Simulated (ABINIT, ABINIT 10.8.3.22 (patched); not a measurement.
**A GW run on BN (R3m) in ABINIT, with inputs changed**

What do changed inputs do to GW on BN (R3m)?

Program: ABINIT 10.8.3.22 (patched build). Level of theory: LDA and many-body steps on it, plane waves. Results are calculated unless marked as measured.

## Step 1: Starting point

Symmetry: R3m, No. 160, trigonal system. The conventional cell has a = 2.502 Å, b = 2.502 Å, c = 10.119 Å, α = 90.00°, β = 90.00°, γ = 120.00°. Nearest to B lie 3 N at 1.44 Å. Nearest to N lie 3 B at 1.44 Å. Farther neighbours and most contacts between anions are not listed.

The cell and positions are those that the Materials Project relaxed with its own functionals (PBE, PBE+U or r2SCAN), kept fixed. This is not the form that BN usually takes at ambient conditions.

## Step 2: Screening, 4×4×4 mesh, 12 bands, screening to 87.1 eV

This step: ABINIT 10.8.3.22 (patched build); RPA screening on LDA, plane waves, norm-conserving pseudopotentials.

The RPA dielectric matrix is built and inverted for each q.

run.abi reads:

```
acell 3*1.0 Angstrom
rprim 
  1.251121783212 0.722335498301 3.372934403305
  -1.251121783212 0.722335498301 3.372934403305
  -0.000000000000 -1.444670996678 3.372934403289
ntypat 2
znucl 5 7
natom 2
typat 1 2
xred 
  0.999671200000 0.999671200000 0.999671200000
  0.332761800000 0.332761800000 0.332761800000
pp_dirpath "pseudos"
pseudos "B.upf, N.upf"
ecut 36
ngkpt 4 4 4
nshiftk 1
shiftk 0 0 0
kptopt 1
chksymbreak 0
istwfk *1
occopt 1
irdwfk 1
optdriver 3
nband 12
ecuteps 3.2
inclvkb 2
awtr 1
symchi 1
indata_prefix "in"
outdata_prefix "out"
tmpdata_prefix "tmp"
```

On the command line:

```console
$ abinit run.abi > log
```

Log:

```text
.Version 10.8.3.22 of ABINIT. v10.8.2 released Aug 2026.

 Symmetries : space group R3 m (#160); Bravais hR (rhombohedral)
[... echo of the input left out ...]
== DATASET  1 ==================================================================
-   mpi_nproc: 1, omp_nthreads: -1 (-1 if OMP is not activated)

--- !DatasetInfo
iteration_state: {dtset: 1, }
dimensions: {natom: 2, nkpt: 13, mband: 12, nsppol: 1, nspinor: 1, nspden: 1, mpw: 1285, }
cutoff_energies: {ecut:  36.0, pawecutdg:  -1.0, }
electrons: {nelect:   8.00000000E+00, charge:   0.00000000E+00, occopt:   1.00000000E+00, tsmear:   1.00000000E-02, }

 SCREENING: Calculation of the susceptibility and dielectric matrices

 Based on a program developped by R.W. Godby, V. Olevano, G. Onida, and L. Reining.
 Incorporated in ABINIT by V. Olevano, G.-M. Rignanese, and M. Torrent.
.Using double precision arithmetic ; gwpc =  8

[... cell and pseudopotentials left out ...]
--------------------------------------------------------------------------------

 ==== K-mesh for the wavefunctions ====
 Number of points in the irreducible wedge :    13
[... list of points left out ...]
 Together with  6 symmetry operations and time-reversal symmetry
 yields    64 points in the full Brillouin Zone.

 ==== Q-mesh for the screening function ====
 Number of points in the irreducible wedge :    13
[... list of points left out ...]
 Together with  6 symmetry operations and time-reversal symmetry
 yields    64 points in the full Brillouin Zone.

 setmesh: FFT mesh size selected  =    24x   24x   24
          total number of points  =        13824

 vcoul_init : cutoff-mode = AUXILIARY_FUNCTION
 q-points for optical limit:   1
     1)      0.000010    0.000020    0.000030

- screening: taking advantage of time-reversal symmetry
- Maximum band index for partially occupied states nbvw = 4
- Remaining bands to be divided among processors   nbcw = 8
- Number of bands treated by each node ~8

 Number of electrons calculated from density =    8.0000; Expected =    8.0000
 average of density, n =  0.064818
 r_s =    1.5443
 omega_plasma =   24.5586 [eV]

 calculating chi0 at frequencies [eV] :
  1    0.000000E+00    0.000000E+00
  2    0.000000E+00    2.455859E+01

--------------------------------------------------------------------------------
  q-point number  1        q = ( 0.000000, 0.000000, 0.000000) [r.l.u.]
--------------------------------------------------------------------------------
[... chi0 elements left out ...]
 For q-point:  0.000010 0.000020 0.000030
  dielectric constant =   3.8725
  dielectric constant without local fields =   4.1402

  Average fulfillment of the sum rule on Im[epsilon] for q-point    1 :     24.07  [%]
[... wings left out ...]
  q-point number  2        q = ( 0.250000, 0.000000, 0.000000) [r.l.u.]
--------------------------------------------------------------------------------
[... chi0 elements left out ...]
  Average fulfillment of the sum rule on Im[epsilon] for q-point    2 :     59.10  [%]

 [... 11 further q-points ...]
```

The job ended after 4 s (1 MPI rank of Arm Neoverse V1, shared host; peak memory 0.11 GiB).

Numbers from this step:

```
ε∞ with local fields, on this mesh, along the program's q direction : 3.873
the same without local fields                                       : 4.140
plasma frequency                                                    : 24.56 eV
plane waves in the screening matrix                                 : 29
```

Local fields lower ε∞ by 6 %. On a Γ-centred mesh this coarse the value itself is usually too large, while a short band sum pulls it down.

## Step 3: Base

The self-energy is evaluated for the states that the input lists, and the levels follow from it, in one-shot runs by the linearised quasiparticle equation.

This step: G0W0 on LDA, plane waves, norm-conserving pseudopotentials.

Changes to run.abi since step 2:

```diff
@@ -23,8 +23,19 @@
 irdwfk 1
-optdriver 3
+optdriver 4
 nband 12
+gwcalctyp 0
+ecutsigx 36
+symsigma 1
+nkptgw 3
+kptgw 
+  -0.2500000000 0.2500000000 0.0000000000
+  0.5000000000 0.5000000000 0.0000000000
+  0.0000000000 0.0000000000 0.0000000000
+bdgw 
+  3 6
+  3 6
+  3 7
 ecuteps 3.2
-inclvkb 2
-awtr 1
-symchi 1
+irdscr 1
+ppmodel 1
 indata_prefix "in"
```

On the command line:

```console
$ abinit run.abi > log
```

Log:

```text
.Version 10.8.3.22 of ABINIT. v10.8.2 released Aug 2026.

 Symmetries : space group R3 m (#160); Bravais hR (rhombohedral)
[... echo of the input left out ...]
== DATASET  1 ==================================================================
-   mpi_nproc: 1, omp_nthreads: -1 (-1 if OMP is not activated)

--- !DatasetInfo
iteration_state: {dtset: 1, }
dimensions: {natom: 2, nkpt: 13, mband: 12, nsppol: 1, nspinor: 1, nspden: 1, mpw: 1285, }
cutoff_energies: {ecut:  36.0, pawecutdg:  -1.0, }
electrons: {nelect:   8.00000000E+00, charge:   0.00000000E+00, occopt:   1.00000000E+00, tsmear:   1.00000000E-02, }

 SIGMA: Calculation of the GW corrections

 Based on a program developped by R.W. Godby, V. Olevano, G. Onida, and L. Reining.
 Incorporated in ABINIT by V. Olevano, G.-M. Rignanese, and M. Torrent.
.Using double precision arithmetic ; gwpc =  8

[... cell and pseudopotentials left out ...]
--------------------------------------------------------------------------------

 ==== K-mesh for the wavefunctions ====
 Number of points in the irreducible wedge :    13
[... list of points left out ...]
 Together with  6 symmetry operations and time-reversal symmetry
 yields    64 points in the full Brillouin Zone.

 ==== Q-mesh for screening function ====
 Number of points in the irreducible wedge :    13
[... list of points left out ...]
 Together with  6 symmetry operations and time-reversal symmetry
 yields    64 points in the full Brillouin Zone.

 vcoul_init : cutoff-mode = AUXILIARY_FUNCTION
 q-points for optical limit:   1
     1)      0.000010    0.000020    0.000030
 setmesh: FFT mesh size selected  =    40x   40x   40
          total number of points  =        64000

 Number of electrons calculated from density =    8.0000; Expected =    8.0000
 average of density, n =  0.064818
 r_s =    1.5443
 omega_plasma =   24.5586 [eV]

 === KS Band Gaps ===
  >>>> For spin  1
   Minimum direct gap =   5.3258 [eV], located at k-point      :   0.5000  0.5000  0.0000
   Fundamental gap    =   4.6794 [eV], Top of valence bands at :  -0.2500  0.2500  0.0000
                                       Bottom of conduction at :   0.5000  0.5000  0.0000
 SIGMA fundamental parameters:
 PLASMON POLE MODEL  1
 number of plane-waves for SigmaX                 1259
 number of plane-waves for SigmaC and W             29
 number of plane-waves for wavefunctions          1259
 number of bands                                    12
 number of independent spin polarizations            1
 number of spinorial components                      1
 number of k-points in IBZ                          13
 number of q-points in IBZ                          13
 number of symmetry operations                       6
 number of k-points in BZ                           64
 number of q-points in BZ                           64
 number of frequencies for dSigma/dE                 9
 frequency step for dSigma/dE [eV]                0.25
 number of omega for Sigma on real axis              0
 max omega for Sigma on real axis  [eV]           0.00
 zcut for avoiding poles [eV]                     0.10

 EPSILON^-1 parameters (SCR file):
 dimension of the eps^-1 matrix on file             29
 dimension of the eps^-1 matrix used                29
 number of plane-waves for wavefunctions          1259
 number of bands                                    12
 number of q-points in IBZ                          13
 number of frequencies                               2
 number of real frequencies                          1
 number of imag frequencies                          1

 matrix elements of self-energy operator (all in [eV])

 Perturbative Calculation

--- !SelfEnergy_ee
iteration_state: {dtset: 1, }
kpoint     : [  -0.250,    0.250,    0.000, ]
spin       : 1
KS_gap     :    6.314
QP_gap     :    8.467
Delta_QP_KS:    2.154
data: !SigmaeeData |
     Band     E0 <VxcDFT>   SigX SigC(E0)      Z dSigC/dE  Sig(E)    E-E0       E
        3  -3.405 -16.396 -22.369   4.899   0.789  -0.268 -17.243  -0.847  -4.252
        4   1.848 -16.057 -19.536   3.299   0.809  -0.236 -16.203  -0.145   1.702
        5   8.161 -11.896  -6.017  -3.457   0.829  -0.206  -9.888   2.008  10.169
        6  12.562  -9.659  -4.078  -3.645   0.842  -0.187  -8.028   1.631  14.193

--- !SelfEnergy_ee
iteration_state: {dtset: 1, }
kpoint     : [   0.500,    0.500,    0.000, ]
spin       : 1
KS_gap     :    5.326
QP_gap     :    7.364
Delta_QP_KS:    2.038
data: !SigmaeeData |
     Band     E0 <VxcDFT>   SigX SigC(E0)      Z dSigC/dE  Sig(E)    E-E0       E
        3  -1.762 -17.245 -22.715   4.752   0.798  -0.253 -17.818  -0.573  -2.335
        4   1.201 -15.172 -18.961   3.390   0.809  -0.237 -15.494  -0.323   0.879
[...]
--- !SelfEnergy_ee
iteration_state: {dtset: 1, }
kpoint     : [   0.000,    0.000,    0.000, ]
spin       : 1
KS_gap     :    6.183
QP_gap     :    7.675
Delta_QP_KS:    1.492
data: !SigmaeeData |
     Band     E0 <VxcDFT>   SigX SigC(E0)      Z dSigC/dE  Sig(E)    E-E0       E
[...]
5   7.279  -9.001  -4.344  -3.263   0.856  -0.168  -7.807   1.194   8.473
        6  14.067 -14.384  -7.315  -3.487   0.840  -0.191 -11.376   3.009  17.075
        7  14.067 -14.384  -7.315  -3.487   0.840  -0.191 -11.376   3.009  17.075

== END DATASET(S) ==============================================================
================================================================================

 -outvars: echo values of variables after computation  --------
           etotal      0.0000000000E+00
            nband          12
             nkpt          13
          spgroup         160
 [... the other variables as echoed above ...]

 Calculation completed.
```

Run time: 3.2 s. Hardware: 1 MPI rank; peak memory 0.13 GiB.

Numbers from this step:

| Quantity | Value |
| --- | --- |
| G0W0 gap on the points computed | 6.540 eV |
| starting gap on the mesh | 4.679 eV |
| k of the valence top | -0.25, 0.25, 0 |
| k of the conduction bottom | 0.5, 0.5, 0 |
| Z at the valence top | 0.809 |
| Z at the conduction bottom | 0.842 |
| least direct G0W0 gap on the computed points | 7.363 eV |

The gap on the mesh goes from 4.68 eV to 6.54 eV, a correction of +1.86 eV.

## Step 4: Broadening of the poles

Changes to run.abi since step 3:

```diff
@@ -40,2 +40,3 @@
 ppmodel 1
+zcut 0.01 eV
 indata_prefix "in"
```

On the command line:

```console
$ abinit run.abi > log
```

Log:

```text
.Version 10.8.3.22 of ABINIT. v10.8.2 released Aug 2026.

 Symmetries : space group R3 m (#160); Bravais hR (rhombohedral)
[... echo of the input left out ...]
== DATASET  1 ==================================================================
-   mpi_nproc: 1, omp_nthreads: -1 (-1 if OMP is not activated)

--- !DatasetInfo
iteration_state: {dtset: 1, }
dimensions: {natom: 2, nkpt: 13, mband: 12, nsppol: 1, nspinor: 1, nspden: 1, mpw: 1285, }
cutoff_energies: {ecut:  36.0, pawecutdg:  -1.0, }
electrons: {nelect:   8.00000000E+00, charge:   0.00000000E+00, occopt:   1.00000000E+00, tsmear:   1.00000000E-02, }

 SIGMA: Calculation of the GW corrections

 Based on a program developped by R.W. Godby, V. Olevano, G. Onida, and L. Reining.
 Incorporated in ABINIT by V. Olevano, G.-M. Rignanese, and M. Torrent.
.Using double precision arithmetic ; gwpc =  8

[... cell and pseudopotentials left out ...]
--------------------------------------------------------------------------------

 ==== K-mesh for the wavefunctions ====
 Number of points in the irreducible wedge :    13
[... list of points left out ...]
 Together with  6 symmetry operations and time-reversal symmetry
 yields    64 points in the full Brillouin Zone.

 ==== Q-mesh for screening function ====
 Number of points in the irreducible wedge :    13
[... list of points left out ...]
 Together with  6 symmetry operations and time-reversal symmetry
 yields    64 points in the full Brillouin Zone.

 vcoul_init : cutoff-mode = AUXILIARY_FUNCTION
 q-points for optical limit:   1
     1)      0.000010    0.000020    0.000030
 setmesh: FFT mesh size selected  =    40x   40x   40
          total number of points  =        64000

 Number of electrons calculated from density =    8.0000; Expected =    8.0000
[...]
number of plane-waves for wavefunctions          1259
 number of bands                                    12
 number of q-points in IBZ                          13
 number of frequencies                               2
 number of real frequencies                          1
 number of imag frequencies                          1

 matrix elements of self-energy operator (all in [eV])

 Perturbative Calculation

--- !SelfEnergy_ee
iteration_state: {dtset: 1, }
kpoint     : [  -0.250,    0.250,    0.000, ]
spin       : 1
KS_gap     :    6.314
QP_gap     :    8.467
Delta_QP_KS:    2.154
data: !SigmaeeData |
     Band     E0 <VxcDFT>   SigX SigC(E0)      Z dSigC/dE  Sig(E)    E-E0       E
        3  -3.405 -16.396 -22.369   4.897   0.788  -0.270 -17.243  -0.848  -4.253
        4   1.848 -16.057 -19.536   3.299   0.809  -0.236 -16.203  -0.145   1.702
        5   8.161 -11.896  -6.017  -3.457   0.829  -0.206  -9.888   2.008  10.169
[...]
--- !SelfEnergy_ee
iteration_state: {dtset: 1, }
kpoint     : [   0.500,    0.500,    0.000, ]
spin       : 1
KS_gap     :    5.326
QP_gap     :    7.364
Delta_QP_KS:    2.038
data: !SigmaeeData |
     Band     E0 <VxcDFT>   SigX SigC(E0)      Z dSigC/dE  Sig(E)    E-E0       E
[...]
--- !SelfEnergy_ee
iteration_state: {dtset: 1, }
kpoint     : [   0.000,    0.000,    0.000, ]
spin       : 1
KS_gap     :    6.183
QP_gap     :    7.675
Delta_QP_KS:    1.492
data: !SigmaeeData |
     Band     E0 <VxcDFT>   SigX SigC(E0)      Z dSigC/dE  Sig(E)    E-E0       E
[...]
6  14.067 -14.384  -7.315  -3.486   0.840  -0.191 -11.374   3.010  17.077
        7  14.067 -14.384  -7.315  -3.486   0.840  -0.191 -11.374   3.010  17.077

== END DATASET(S) ==============================================================
================================================================================

 -outvars: echo values of variables after computation  --------
           etotal      0.0000000000E+00
            nband          12
             nkpt          13
          spgroup         160
 [... the other variables as echoed above ...]

 Calculation completed.
```

It took 3.2 s on 1 MPI rank; peak memory 0.13 GiB.

This step gave:

```yaml
g0w0_gap_on_the_points_computed: 6.540 eV
starting_gap_on_the_mesh: 4.679 eV
k_of_the_valence_top: -0.25, 0.25, 0
k_of_the_conduction_bottom: 0.5, 0.5, 0
z_at_the_valence_top: 0.809
z_at_the_conduction_bottom: 0.842
least_direct_g0w0_gap_on_the_computed_points: 7.363 eV
```

Against G0W0 in ABINIT (4×4×4 mesh, 12 bands, screening to 87.1 eV, Godby-Needs plasmon pole), the gap moves by +0.000 eV.

## Step 5: Smaller part of the screening matrix

Changes to run.abi since step 4:

```diff
@@ -37,6 +37,5 @@
   3 7
-ecuteps 3.2
+ecuteps 0.8
 irdscr 1
 ppmodel 1
-zcut 0.01 eV
 indata_prefix "in"
```

On the command line:

```console
$ abinit run.abi > log
```

Log:

```text
.Version 10.8.3.22 of ABINIT. v10.8.2 released Aug 2026.

 Symmetries : space group R3 m (#160); Bravais hR (rhombohedral)
[... echo of the input left out ...]
== DATASET  1 ==================================================================
-   mpi_nproc: 1, omp_nthreads: -1 (-1 if OMP is not activated)

--- !DatasetInfo
iteration_state: {dtset: 1, }
dimensions: {natom: 2, nkpt: 13, mband: 12, nsppol: 1, nspinor: 1, nspden: 1, mpw: 1285, }
cutoff_energies: {ecut:  36.0, pawecutdg:  -1.0, }
electrons: {nelect:   8.00000000E+00, charge:   0.00000000E+00, occopt:   1.00000000E+00, tsmear:   1.00000000E-02, }

 SIGMA: Calculation of the GW corrections

 Based on a program developped by R.W. Godby, V. Olevano, G. Onida, and L. Reining.
 Incorporated in ABINIT by V. Olevano, G.-M. Rignanese, and M. Torrent.
.Using double precision arithmetic ; gwpc =  8

[... cell and pseudopotentials left out ...]
--------------------------------------------------------------------------------

 ==== K-mesh for the wavefunctions ====
 Number of points in the irreducible wedge :    13
[... list of points left out ...]
 Together with  6 symmetry operations and time-reversal symmetry
 yields    64 points in the full Brillouin Zone.

 ==== Q-mesh for screening function ====
 Number of points in the irreducible wedge :    13
[... list of points left out ...]
 Together with  6 symmetry operations and time-reversal symmetry
 yields    64 points in the full Brillouin Zone.

 vcoul_init : cutoff-mode = AUXILIARY_FUNCTION
 q-points for optical limit:   1
     1)      0.000010    0.000020    0.000030
 setmesh: FFT mesh size selected  =    40x   40x   40
          total number of points  =        64000

 Number of electrons calculated from density =    8.0000; Expected =    8.0000
[...]
number of plane-waves for wavefunctions          1259
 number of bands                                    12
 number of q-points in IBZ                          13
 number of frequencies                               2
 number of real frequencies                          1
 number of imag frequencies                          1

 matrix elements of self-energy operator (all in [eV])

 Perturbative Calculation

--- !SelfEnergy_ee
iteration_state: {dtset: 1, }
kpoint     : [  -0.250,    0.250,    0.000, ]
spin       : 1
KS_gap     :    6.314
QP_gap     :    9.343
Delta_QP_KS:    3.029
data: !SigmaeeData |
     Band     E0 <VxcDFT>   SigX SigC(E0)      Z dSigC/dE  Sig(E)    E-E0       E
        3  -3.405 -16.396 -22.369   4.050   0.834  -0.199 -17.999  -1.603  -5.008
        4   1.848 -16.057 -19.536   2.822   0.855  -0.170 -16.618  -0.561   1.286
        5   8.161 -11.896  -6.017  -3.009   0.860  -0.163  -9.428   2.468  10.629
[...]
--- !SelfEnergy_ee
iteration_state: {dtset: 1, }
kpoint     : [   0.500,    0.500,    0.000, ]
spin       : 1
KS_gap     :    5.326
QP_gap     :    8.041
Delta_QP_KS:    2.715
data: !SigmaeeData |
     Band     E0 <VxcDFT>   SigX SigC(E0)      Z dSigC/dE  Sig(E)    E-E0       E
[...]
--- !SelfEnergy_ee
iteration_state: {dtset: 1, }
kpoint     : [   0.000,    0.000,    0.000, ]
spin       : 1
KS_gap     :    6.183
QP_gap     :    8.635
Delta_QP_KS:    2.452
data: !SigmaeeData |
     Band     E0 <VxcDFT>   SigX SigC(E0)      Z dSigC/dE  Sig(E)    E-E0       E
[...]
6  14.067 -14.384  -7.315  -3.274   0.862  -0.161 -11.114   3.270  17.337
        7  14.067 -14.384  -7.315  -3.274   0.862  -0.161 -11.114   3.270  17.337

== END DATASET(S) ==============================================================
================================================================================

 -outvars: echo values of variables after computation  --------
           etotal      0.0000000000E+00
            nband          12
             nkpt          13
          spgroup         160
 [... the other variables as echoed above ...]

 Calculation completed.
```

Run time: 3.1 s. Hardware: 1 MPI rank; peak memory 0.13 GiB.

Numbers from this step:

```
G0W0 gap on the points computed              : 7.231 eV
starting gap on the mesh                     : 4.679 eV
k of the valence top                         : -0.25, 0.25, 0
k of the conduction bottom                   : 0.5, 0.5, 0
Z at the valence top                         : 0.855
Z at the conduction bottom                   : 0.866
least direct G0W0 gap on the computed points : 8.041 eV
```

[end of part 1 of 2]

[Paths, hosts, dates, memory and timing lines, banners, echoed tables and standing remarks are left out of the program output.]

[Logs are printed without paths, hosts, clocks, repeated set-up lines and the standing remarks that a program may print on its own settings, such as how far it seeks lower states.]

[Runs of the session that timed out or met a known fault of the program may be left out.]

[Hosts, paths, dates, database ids (printed as entryN), source tags and the programs' standing remarks are cut or masked in the printed files.]

[G0W0 gaps are taken among the corrected bands and points alone; a level outside them can change the order at an edge.]

[Where the unnamed code stands beside ABINIT at settings called matched, ABINIT's density can come from a denser mesh and the files from another edition; pairs whose starting gaps differed by over 0.03 eV were left out, so agreement reads better than it is.]
